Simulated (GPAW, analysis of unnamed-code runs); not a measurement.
# A hop of Be in Be2C (Fm-3m), charge 0 (GPAW), part 3 of 3

How high is the barrier when Be changes place in Be2C (Fm-3m)? The case: V_Be hop (2.2 Å), charge 0, in a cell of 48 host atoms with 1 Be taken out.

GPAW 26.7.0; GPAW plane-wave PAW DFT, PBE; nudged elastic band between two relaxed defect structures.

So far: Set-up; Relaxation of the start point, charge 0; Relaxation of the end point, charge 0.

**4. Nudged elastic band, charge 0**

5 movable images are laid between the ends by interpolation. Each image feels the true force across the path and a spring force along it. The highest image is set to climb to the top of the path.

This step: GPAW plane-wave PAW DFT, PBE; nudged elastic band between two relaxed defect structures.

Contents of run.py:

```python
import numpy as np
from ase.io import read, write
from ase.mep import NEB
from ase.optimize import BFGS
from ase.parallel import parprint
from gpaw import GPAW, PW

start, end = read('start.xyz'), read('end.xyz')
images = [start] + [start.copy() for i in range(5)] + [end]
for i, atoms in enumerate(images):
    atoms.calc = GPAW(mode=PW(520),
                      xc='PBE',
                      kpts={'size': (1, 1, 1), 'gamma': True},
                      occupations={'name': 'fermi-dirac', 'width': 0.001},
                      nbands=71,
                      convergence={'density': 1e-05, 'forces': 0.001},
                      maxiter=150,
                      symmetry='off',
                      txt=f'image{i}.txt')
neb = NEB(images, k=0.1, climb=True, method='improvedtangent')
neb.interpolate(method='idpp', mic=True)
start.get_forces(); end.get_forces()
opt = BFGS(neb, trajectory='neb.traj', logfile='-')
done = opt.run(fmax=0.05, steps=45)
parprint('Converged:', done)
energies = np.array([a.get_potential_energy() for a in images])
parprint('Energies less the start (eV):', (energies - energies[0]).round(4))
parprint(f'Barrier: {energies.max() - energies[0]:.4f} eV forward, {energies.max() - energies[-1]:.4f} eV backward')
```

Contents of start.xyz:

```xyz
47
Lattice="-4.347858724248592 4.347858724248589 4.347858724248576 4.347858724248585 -4.347858724248603 4.347858724248576 4.347858724248594 4.3478587242486135 -4.347858724248576" Properties=species:S:1:pos:R:3 pbc="T T T"
Be       1.11344344       1.10333965      -1.05846122
Be       1.11325159      -1.09450819       1.13734987
Be       5.44356548       1.04006572      -1.05780175
Be       5.44008947      -1.09169062       1.07171849
[... 3 atom lines left out ...]
Be       1.09325334       5.45315317      -1.07919645
[... 2 atom lines left out ...]
Be       1.09649211      -1.11247716       5.48518432
[... 5 atom lines left out ...]
Be       3.25001232       1.09915024      -0.96776774
Be       3.24894912      -0.88859771       1.07702231
[... 4 atom lines left out ...]
Be       5.23915746       1.10034759       1.07768030
[... 2 atom lines left out ...]
Be       3.25087378       3.14300777       1.07829464
Be       3.24888320       1.09998323       3.06468186
[... 6 atom lines left out ...]
C        4.41018169      -0.06054663      -0.05332637
[... 4 atom lines left out ...]
C        2.15704017      -2.17880221       4.35580339
[... 3 atom lines left out ...]
C        4.41119003       2.23107489       2.23853719
[... 3 atom lines left out ...]
C        2.18003986       2.16891785       4.33246391
```

Contents of end.xyz:

```xyz
47
Lattice="-4.347858724248592 4.347858724248589 4.347858724248576 4.347858724248585 -4.347858724248603 4.347858724248576 4.347858724248594 4.3478587242486135 -4.347858724248576" Properties=species:S:1:pos:R:3 pbc="T T T"
Be       1.11387636       1.07173955      -1.06896952
Be       1.11345663      -1.09906128       1.10983069
Be       5.46148029       1.07009901      -0.87967019
Be       5.45987782      -0.97396201       1.10669528
[... 3 atom lines left out ...]
Be       1.11216517       5.42066094      -1.19434329
[... 2 atom lines left out ...]
Be       1.11363627      -1.28834459       5.45723659
[... 5 atom lines left out ...]
Be       3.26937380       1.06540434      -1.08295200
Be       3.26600219      -1.06445701       1.04767203
[... 4 atom lines left out ...]
Be       3.47625588       1.07035721       1.10908601
[... 2 atom lines left out ...]
Be       3.26943730       3.26240130       1.11413243
Be       3.26613933       1.13208120       3.24395495
[... 6 atom lines left out ...]
C        4.30021924      -0.06025181      -0.05302391
[... 4 atom lines left out ...]
C        2.24352279      -2.11545110       4.29501825
[... 3 atom lines left out ...]
C        4.30021382       2.23267249       2.23968795
[... 3 atom lines left out ...]
C        2.17177185       2.18825010       4.36304724
```

On the command line:

```sh
OMP_NUM_THREADS=1 mpirun -n 8 gpaw python run.py > stdout
```

The log of the run:

```text
[shortened: banners, details of potentials and solvers, and blank lines are left out]
Step          Energy          fmax
BFGS:    0     -266.494642        1.185330
BFGS:    1     -266.552339        0.625770
BFGS:    2     -266.590889        0.160361
BFGS:    3     -266.594640        0.162482
BFGS:    4     -266.601032        0.060797
BFGS:    5     -266.601891        0.059321
BFGS:    6     -266.602728        0.065654
BFGS:    7     -266.603207        0.039173
Converged: True
Energies less the start (eV): [ 0.      0.1728  0.4704  0.6026  0.4751  0.1786 -0.    ]
Barrier: 0.6026 eV forward, 0.6027 eV backward
```

Images along the path:

| image | path (Å) | energy (eV) | Be23: x, y, z (Å) |
| --- | --- | --- | --- |
| 0 | 0.000 | 0.0000 | 5.239, 1.100, 1.078 |
| 1 | 0.319 | 0.1728 | 4.950, 1.091, 1.087 |
| 2 | 0.634 | 0.4704 | 4.655, 1.085, 1.094 |
| 3 | 0.948 | 0.6026 | 4.356, 1.085, 1.093 |
| 4 | 1.259 | 0.4751 | 4.061, 1.086, 1.093 |
| 5 | 1.574 | 0.1786 | 3.766, 1.079, 1.099 |
| 6 | 1.892 | 0.0000 | 3.476, 1.070, 1.109 |

Read from the output:

```
barrier forward  : 0.6026 eV
barrier backward : 0.6027 eV
end less start   : -3.66e-5 eV
hop length       : 1.763 Å
```

The band met its tolerance of 0.05 eV/Å after 8 iterations, with image 3 on top (the start counts as 0). Be23, which moves farthest between the ends, has 4 C at 1.82 to 2.01 Å nearest at the start and 2 C at 1.66 Å at the top.

**5. What came out**

* barrier forward: 0.60 eV
* barrier backward: 0.60 eV
* end less start: 0.00 eV
* hop length: 1.76 Å
* band iterations, as the log counts them: 8

**Reading.** The top of the band lies 0.60 eV above the start and 0.60 eV above the end, which are alike in energy and neighbours. With an assumed prefactor of 1e13 per second it gives one hop a second along this one path at about 230 K; whether such hops link up through the crystal wasn't checked. At the top Be23 stands 1.66 Å from its nearest C, 0.16 Å closer than at the start. The order of the top as a saddle was not checked for all atoms, so a bent path could be lower. What this leaves open: sampling at the zone centre alone can move energies of charged and open-shell states by tenths of an eV or more in cells of this size; periodic copies of the defect are only 7.5 Å apart.

[Logs are printed without paths, hosts, clocks, repeated set-up lines and the standing remarks that a program may print on its own settings, such as how far it seeks lower states.]

[Hosts, paths, dates, database ids (printed as entryN), source tags and the programs' standing remarks are cut or masked in the printed files.]
